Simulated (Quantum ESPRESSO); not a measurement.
# Angle-resolved view of monolayer H-MoTe2, part 3 of 5

Aim: the bands that angle-resolved photoemission would see on monolayer H-MoTe2, and the vacuum level. Spin–orbit coupling is left out of the bands unless a step names it.

Quantum ESPRESSO 7.5; DFT, PBEsol, plane waves, ultrasoft GBRV pseudopotentials, scalar-relativistic.

So far, gap on the k-mesh (eV): step 3 (relaxation) 1.13.

### Step 4. Self-consistent run

The self-consistent run comes first.

Contents of scf.in:

```
&control
  calculation = 'scf'
  prefix = 'pes'
  outdir = './tmp'
  pseudo_dir = './pp'
  tprnfor = .true.
/
&system
  ibrav = 0
  nat = 3
  ntyp = 2
  ecutwfc = 40.0
  ecutrho = 200.0
  occupations = 'smearing'
  nbnd = 21
  smearing = 'fd'
  degauss = 0.00147
/
&electrons
  conv_thr = 1.8e-08
  mixing_beta = 0.3
  electron_maxstep = 120
  mixing_mode = 'local-TF'
/
ATOMIC_SPECIES
Te 127.6000 te_pbesol_v1.uspp.F.UPF
Mo 95.9500 mo_pbesol_v1.uspp.F.UPF
CELL_PARAMETERS angstrom
 3.518199740 0.000000000 0.000000000
 -1.759099870 3.046848930 0.000000000
 0.000000000 0.000000000 18.605186640
ATOMIC_POSITIONS crystal
Te 0.666666670 0.333333330 0.596525710
Mo 0.333333330 0.666666670 0.500000000
Te 0.666666670 0.333333330 0.403474290
K_POINTS automatic
12 12 1 0 0 0
```

On the command line:

```
$ OMP_NUM_THREADS=1 mpirun -n 4 pw.x -nk 4 -in scf.in > scf.out
```

The log of the run:

```text
[banner, memory and clock lines left out]
Program PWSCF v.7.5 starts

          URL

     Message from routine setup:
     using ibrav=0 with symmetry is DISCOURAGED, use correct ibrav instead

     G-vector sticks info

     bravais-lattice index     =            0
     lattice parameter (alat)  =       6.6484  a.u.
     unit-cell volume          =    1345.8667 (a.u.)^3
     number of atoms/cell      =            3
     number of atomic types    =            2
     number of electrons       =        26.00
     number of Kohn-Sham states=           21
     kinetic-energy cutoff     =      40.0000  Ry
     charge density cutoff     =     200.0000  Ry
     scf convergence threshold =      1.8E-08
     mixing beta               =       0.3000
     number of iterations used =            8  local-TF  mixing
     Exchange-correlation= SLA  PW   PSX  PSC
                           (   1   4  10   8   0   0   0)

     celldm(1)=   6.648434  celldm(2)=   0.000000  celldm(3)=   0.000000
     celldm(4)=   0.000000  celldm(5)=   0.000000  celldm(6)=   0.000000

     crystal axes: (cart. coord. in units of alat)
               a(1) = (   1.000000   0.000000   0.000000 )
               a(2) = (  -0.500000   0.866025   0.000000 )
               a(3) = (   0.000000   0.000000   5.288269 )

     reciprocal axes: (cart. coord. in units 2 pi/alat)
               b(1) = (  1.000000  0.577351 -0.000000 )
               b(2) = (  0.000000  1.154701  0.000000 )
               b(3) = (  0.000000 -0.000000  0.189098 )

     PseudoPot. # 1 for Te read from file:
     ./pp/te_pbesol_v1.uspp.F.UPF
     Pseudo is Ultrasoft + core correction, Zval =  6.0
     Generated by new atomic code, or converted to UPF format
     Using radial grid of  891 points,  5 beta functions with:
                l(1) =   0
                l(2) =   0
                l(3) =   1
                l(4) =   1
                l(5) =   2
     Q(r) pseudized with  6 coefficients,  rinner =    1.800   1.800   1.800
                                                       1.800   1.800

     PseudoPot. # 2 for Mo read from file:
     ./pp/mo_pbesol_v1.uspp.F.UPF
     Pseudo is Ultrasoft + core correction, Zval = 14.0
     Generated by new atomic code, or converted to UPF format
     Using radial grid of  889 points,  6 beta functions with:
                l(1) =   0
                l(2) =   0
                l(3) =   1
                l(4) =   1
                l(5) =   2
                l(6) =   2
     Q(r) pseudized with  6 coefficients,  rinner =    1.000   1.000   1.000
                                                       1.000   1.000

     atomic species   valence    mass     pseudopotential
     Te                6.00   127.60000     Te( 1.00)
     Mo               14.00    95.95000     Mo( 1.00)

     12 Sym. Ops. (no inversion) found

   Cartesian axes

     site n.     atom                  positions (alat units)
         1        Te     tau(   1) = (   0.5000000   0.2886750   3.1545884  )
         2        Mo     tau(   2) = (  -0.0000000   0.5773500   2.6441345  )
         3        Te     tau(   3) = (   0.5000000   0.2886750   2.1336806  )

     number of k points=    19  Fermi-Dirac smearing, width (Ry)=  0.0015
                       cart. coord. in units 2pi/alat
        k(    1) = (   0.0000000   0.0000000   0.0000000), wk =   0.0138889
        k(    2) = (   0.0000000   0.0962251   0.0000000), wk =   0.0833333
        k(    3) = (   0.0000000   0.1924502   0.0000000), wk =   0.0833333
        k(    4) = (   0.0000000   0.2886753   0.0000000), wk =   0.0833333
        k(    5) = (   0.0000000   0.3849004   0.0000000), wk =   0.0833333
        k(    6) = (   0.0000000   0.4811254   0.0000000), wk =   0.0833333
        k(    7) = (   0.0000000  -0.5773505   0.0000000), wk =   0.0416667
        k(    8) = (   0.0833333   0.1443376   0.0000000), wk =   0.0833333
        k(    9) = (   0.0833333   0.2405627   0.0000000), wk =   0.1666667
        k(   10) = (   0.0833333   0.3367878   0.0000000), wk =   0.1666667
        k(   11) = (   0.0833333   0.4330129   0.0000000), wk =   0.1666667
        k(   12) = (   0.0833333   0.5292380   0.0000000), wk =   0.1666667
        k(   13) = (   0.1666667   0.2886753   0.0000000), wk =   0.0833333
        k(   14) = (   0.1666667   0.3849004   0.0000000), wk =   0.1666667
        k(   15) = (   0.1666667   0.4811254   0.0000000), wk =   0.1666667
        k(   16) = (   0.1666667   0.5773505   0.0000000), wk =   0.0833333
        k(   17) = (   0.2500000   0.4330129   0.0000000), wk =   0.0833333
        k(   18) = (   0.2500000   0.5292380   0.0000000), wk =   0.1666667
        k(   19) = (   0.3333333   0.5773505   0.0000000), wk =   0.0277778

     Dense  grid:    64137 G-vectors     FFT dimensions: (  30,  30, 160)

     Smooth grid:    46179 G-vectors     FFT dimensions: (  27,  27, 144)

     Initial potential from superposition of free atoms

     starting charge      25.9986, renormalised to      26.0000

     negative rho (up, down):  2.294E-03 0.000E+00
     Starting wfcs are   21 randomized atomic wfcs

     per-process dynamical memory:    52.0 Mb

     Self-consistent Calculation

     iteration #  1     ecut=    40.00 Ry     beta= 0.30
     Davidson diagonalization with overlap
     ethr =  1.00E-02,  avg # of iterations =  6.6

     negative rho (up, down):  1.101E-03 0.000E+00

     total energy              =    -192.27950242 Ry
     estimated scf accuracy    <       0.59410812 Ry

     iteration #  2     ecut=    40.00 Ry     beta= 0.30
     Davidson diagonalization with overlap
     ethr =  2.29E-03,  avg # of iterations =  1.0

     negative rho (up, down):  2.856E-04 0.000E+00

     total energy              =    -192.25532890 Ry
     estimated scf accuracy    <       0.22451506 Ry

     iteration #  3     ecut=    40.00 Ry     beta= 0.30
     Davidson diagonalization with overlap
     ethr =  8.64E-04,  avg # of iterations =  1.8

     negative rho (up, down):  7.302E-05 0.000E+00

     total energy              =    -192.25777527 Ry
     estimated scf accuracy    <       0.03762951 Ry

     iteration #  4     ecut=    40.00 Ry     beta= 0.30
     Davidson diagonalization with overlap
     ethr =  1.45E-04,  avg # of iterations =  5.5

     negative rho (up, down):  5.701E-05 0.000E+00

     total energy              =    -192.25737325 Ry
     estimated scf accuracy    <       0.00898752 Ry

     iteration #  5     ecut=    40.00 Ry     beta= 0.30
     Davidson diagonalization with overlap
     ethr =  3.46E-05,  avg # of iterations =  3.7

     negative rho (up, down):  3.474E-05 0.000E+00

[...]
estimated scf accuracy    <       0.00215141 Ry

     iteration #  7     ecut=    40.00 Ry     beta= 0.30
     Davidson diagonalization with overlap
     ethr =  8.27E-06,  avg # of iterations =  2.1

     negative rho (up, down):  1.784E-03 0.000E+00

     total energy              =    -192.25786245 Ry
     estimated scf accuracy    <       0.00143884 Ry

     iteration #  8     ecut=    40.00 Ry     beta= 0.30
     Davidson diagonalization with overlap
     ethr =  5.53E-06,  avg # of iterations =  5.2

     negative rho (up, down):  1.390E-03 0.000E+00

     total energy              =    -192.25803485 Ry
     estimated scf accuracy    <       0.00066617 Ry

     iteration #  9     ecut=    40.00 Ry     beta= 0.30
     Davidson diagonalization with overlap
     ethr =  2.56E-06,  avg # of iterations =  1.4

     negative rho (up, down):  2.579E-03 0.000E+00

     total energy              =    -192.25812636 Ry
     estimated scf accuracy    <       0.00028945 Ry

     iteration # 10     ecut=    40.00 Ry     beta= 0.30
     Davidson diagonalization with overlap
     ethr =  1.11E-06,  avg # of iterations =  6.3

     negative rho (up, down):  2.305E-03 0.000E+00

     total energy              =    -192.25816486 Ry
     estimated scf accuracy    <       0.00003015 Ry

     iteration # 11     ecut=    40.00 Ry     beta= 0.30
     Davidson diagonalization with overlap
     ethr =  1.16E-07,  avg # of iterations =  2.0

     negative rho (up, down):  2.216E-03 0.000E+00

     total energy              =    -192.25817243 Ry
     estimated scf accuracy    <       0.00000538 Ry

     iteration # 12     ecut=    40.00 Ry     beta= 0.30
     Davidson diagonalization with overlap
     ethr =  2.07E-08,  avg # of iterations =  1.8

     negative rho (up, down):  2.237E-03 0.000E+00

     total energy              =    -192.25817262 Ry
     estimated scf accuracy    <       0.00000140 Ry

     iteration # 13     ecut=    40.00 Ry     beta= 0.30
     Davidson diagonalization with overlap
     ethr =  5.40E-09,  avg # of iterations =  1.3

     negative rho (up, down):  2.252E-03 0.000E+00

     total energy              =    -192.25817268 Ry
     estimated scf accuracy    <       0.00000037 Ry

     iteration # 14     ecut=    40.00 Ry     beta= 0.30
     Davidson diagonalization with overlap
     ethr =  1.43E-09,  avg # of iterations =  2.1

     negative rho (up, down):  2.252E-03 0.000E+00

     total energy              =    -192.25817279 Ry
     estimated scf accuracy    <       0.00000003 Ry

     iteration # 15     ecut=    40.00 Ry     beta= 0.30
     Davidson diagonalization with overlap
     ethr =  1.30E-10,  avg # of iterations =  2.5

     negative rho (up, down):  2.254E-03 0.000E+00

     End of self-consistent calculation

          k = 0.0000 0.0000 0.0000 (  5771 PWs)   bands (ev):

   -60.0115 -34.2028 -34.0670 -34.0670 -12.1482 -11.1726  -4.4902  -1.1844
    -1.0872  -1.0872  -0.2807  -0.2807   0.1132   3.7611   3.7611   4.0481
     4.0481   4.5634   5.0461   5.5789   6.8728

          k = 0.0000 0.0962 0.0000 (  5783 PWs)   bands (ev):

   -60.0109 -34.2009 -34.0759 -34.0691 -12.0503 -11.1047  -4.3832  -1.3723
    -1.3102  -1.0057  -0.4140  -0.2004   0.1068   3.3540   3.4678   3.8321
     3.8510   4.7116   5.1648   5.7430   7.3078

          k = 0.0000 0.1925 0.0000 (  5771 PWs)   bands (ev):

   -60.0091 -34.1957 -34.1004 -34.0748 -11.7660 -10.9080  -4.0880  -1.8998
    -1.7972  -0.7748  -0.7383  -0.2474   0.0288   2.5943   2.8327   3.3422
     4.0427   5.0352   5.5072   6.0542   7.6854

          k = 0.0000 0.2887 0.0000 (  5742 PWs)   bands (ev):

   -60.0066 -34.1886 -34.1335 -34.0826 -11.3264 -10.6063  -3.7317  -2.6632
    -2.4122  -1.1151  -0.5750  -0.4375  -0.2071   2.1140   2.8202   2.8648
     4.2116   5.5336   6.0429   6.4752   7.5104

          k = 0.0000 0.3849 0.0000 (  5738 PWs)   bands (ev):

   -60.0041 -34.1814 -34.1665 -34.0904 -10.7990 -10.2522  -3.9421  -3.1660
    -2.9679  -1.4403  -0.8724  -0.3979  -0.0726   2.0822   2.4070   3.2766
     4.3073   6.0824   6.3844   6.5820   7.0599

          k = 0.0000 0.4811 0.0000 (  5742 PWs)   bands (ev):

   -60.0023 -34.1905 -34.1762 -34.0960 -10.3198  -9.9433  -4.6273  -3.8045
    -2.8385  -1.6545  -1.0196  -0.3007   0.2112   2.1618   2.2494   3.7141
     4.3450   5.0554   6.4818   6.8499   7.4484

          k = 0.0000-0.5774 0.0000 (  5770 PWs)   bands (ev):

   -60.0017 -34.1993 -34.1743 -34.0981 -10.1125  -9.8153  -4.9316  -4.0564
    -2.8022  -1.7288  -1.0604  -0.1716   0.3172   2.0853   2.3761   3.8976
     4.3534   4.5021   6.4581   7.1685   7.3472

          k = 0.0833 0.1443 0.0000 (  5773 PWs)   bands (ev):

   -60.0096 -34.1973 -34.0922 -34.0734 -11.8591 -10.9723  -4.1809  -1.7031
    -1.6411  -0.8645  -0.7536  -0.0961   0.0677   2.8429   2.8913   3.4030
     3.9840   4.9369   5.3981   5.9746   7.5911

          k = 0.0833 0.2406 0.0000 (  5750 PWs)   bands (ev):

[...]
4.1225   5.3551   5.8468   6.3614   7.9634

          k = 0.0833 0.3368 0.0000 (  5726 PWs)   bands (ev):

[...]
4.1843   5.9418   6.4523   6.8757   7.1722

          k = 0.0833 0.4330 0.0000 (  5749 PWs)   bands (ev):

[...]
4.1640   5.7642   6.7142   6.9428   7.5419

          k = 0.0833 0.5292 0.0000 (  5753 PWs)   bands (ev):

[...]
4.0736   4.7932   7.1240   7.3910   7.6322

          k = 0.1667 0.2887 0.0000 (  5739 PWs)   bands (ev):

[...]
4.1361   5.8722   6.3799   6.8529   7.7767

          k = 0.1667 0.3849 0.0000 (  5751 PWs)   bands (ev):

[...]
4.1655   6.4286   6.8061   7.0042   7.4901

          k = 0.1667 0.4811 0.0000 (  5748 PWs)   bands (ev):

[...]
4.2702   5.4666   7.4014   7.4187   7.9416

          k = 0.1667 0.5774 0.0000 (  5752 PWs)   bands (ev):

   -60.0011 -34.1886 -34.1727 -34.1185  -9.9758  -9.7084  -4.5956  -4.0074
    -2.7274  -2.1484  -1.5567  -1.0409   0.4119   2.0372   2.6710   3.0177
     4.3407   4.9159   7.5182   7.6890   8.1655

          k = 0.2500 0.4330 0.0000 (  5759 PWs)   bands (ev):

   -60.0016 -34.1750 -34.1743 -34.1227 -10.1740  -9.8280  -4.1063  -3.6449
    -2.5536  -2.3532  -2.1381  -0.8184   0.2853   2.0673   2.4530   2.6470
     4.3714   6.0401   7.0036   7.5039   7.5848

          k = 0.2500 0.5292 0.0000 (  5745 PWs)   bands (ev):

   -60.0007 -34.1769 -34.1717 -34.1357  -9.8966  -9.6441  -4.2008  -3.9663
    -2.8216  -2.3711  -2.2852  -1.0634   0.4764   1.9027   2.5728   2.9121
     4.6144   5.3870   6.5655   7.7442   8.4170

          k = 0.3333 0.5774 0.0000 (  5775 PWs)   bands (ev):

   -60.0004 -34.1708 -34.1678 -34.1504  -9.7966  -9.5736  -4.0383  -3.8833
    -3.3204  -2.4306  -2.3666  -1.1494   0.6084   1.7397   2.4323   3.2053
     4.7882   5.6735   5.7180   7.9558   9.0513

     the Fermi energy is     1.1111 ev

!    total energy              =    -192.25817280 Ry
     estimated scf accuracy    <          4.5E-10 Ry
     smearing contrib. (-TS)   =      -0.00000000 Ry
     internal energy E=F+TS    =    -192.25817280 Ry

     The total energy is F=E-TS. E is the sum of the following terms:
     one-electron contribution =    -777.84978500 Ry
     hartree contribution      =     390.55969859 Ry
     xc contribution           =     -48.02434445 Ry
     ewald contribution        =     243.05625806 Ry

     convergence has been achieved in  15 iterations

     negative rho (up, down):  2.254E-03 0.000E+00

     Forces acting on atoms (cartesian axes, Ry/au):

     atom    1 type  1   force =     0.00000000   -0.00000000    0.00335926
     atom    2 type  2   force =     0.00000000    0.00000000    0.00000000
     atom    3 type  1   force =     0.00000000   -0.00000000   -0.00335926

     Total force =     0.004751     Total SCF correction =     0.000006

     XML data file, charge density, pseudopotentials, collected wavefunctions

                                        0.00s GPU  (     329 calls)
```

It took 21 s on 4 MPI ranks of Arm Neoverse V2, shared host; 83 s of CPU time.

This step gave:

- free energy: -2615.8057 eV
- gap on the k-mesh: 1.131 eV

### Step 5. Planar potential and vacuum level

pp.x writes the bare plus Hartree potential and average.x takes its planar mean, whose flat part in the vacuum is the vacuum level.

Contents of pp.in:

```
&inputpp
  prefix = 'pes'
  outdir = './tmp'
  filplot = 'v.dat'
  plot_num = 11
/
```

Contents of average.in:

```
1
v.dat
1.0
400
3
3.779
```

On the command line:

```
$ OMP_NUM_THREADS=1 pp.x -in pp.in > pp.out
$ OMP_NUM_THREADS=1 average.x < average.in > average.out
```

The log of the run:

```text
[banner, memory and clock lines left out]
Program POST-PROC v.7.5 starts

          URL

     ./tmp/pes.save/

     IMPORTANT: XC functional enforced from input :
     Exchange-correlation= PBESOL
                           (   1   4  10   8   0   0   0)
     Any further DFT definition will be discarded
     Please, verify this is what you really want

     G-vector sticks info

     negative rho (up, down):  2.254E-03 0.000E+00

     Calling punch_plot, plot_num =  11
     Writing data to file  v.dat
     Message from routine chdens:
     namelist plot not found or invalid, exiting
```

It took 1.8 s on 1 MPI rank.

Numbers from this step:

```yaml
ionisation_potential_upper_face: 4.926 eV
upper_vacuum_level_less_the_lowest_empty_level_kohn_sham_affinity: 3.794 eV
ionisation_potential_lower_face: 4.926 eV
```

From the valence-band maximum. The planar mean, electrostatic potential by z:

z (Å), planar mean, electrostatic potential (eV) and a bar from the least value:
```
      0.0        4.9 #################
      0.5        4.9 #################
      1.0        4.9 #################
      1.5        4.9 #################
      2.0        4.9 #################
      2.5        4.9 #################
      3.0        4.9 #################
      3.5        4.9 #################
      4.0        4.9 #################
      4.5        4.9 #################
      5.0        4.9 #################
      5.5        4.7 #################
      6.0        3.9 #################
      6.5        1.2 ###############
      7.0       10.3 #####################
      7.5       22.1 ##############################
      8.0        9.9 #####################
      8.5       -4.3 ###########
      9.0      -16.4 ##
      9.5      -19.1 
     10.0       -5.8 ##########
     10.5        5.7 ##################
     11.0       21.5 ##############################
     11.5       14.1 ########################
     12.0        0.9 ###############
     12.5        3.6 #################
     13.0        4.6 #################
     13.5        4.8 #################
     14.0        4.9 #################
     14.5        4.9 #################
     15.0        4.9 #################
     15.5        4.9 #################
     16.0        4.9 #################
     16.5        4.9 #################
     17.0        4.9 #################
     17.5        4.9 #################
     18.0        4.9 #################
     18.5        4.9 #################
```

(Continued in part 4 of 5.)

[Logs are printed without paths, hosts, clocks, repeated set-up lines and the standing remarks that a program may print on its own settings, such as how far it seeks lower states.]

[Hosts, paths, dates, database ids (printed as entryN), source tags and the programs' standing remarks are cut or masked in the printed files.]

[Maps of the electrostatic potential energy from the unnamed code leave out the sawtooth potential of an applied field or a dipole correction, so their vacuum need not be flat; work functions include it.]
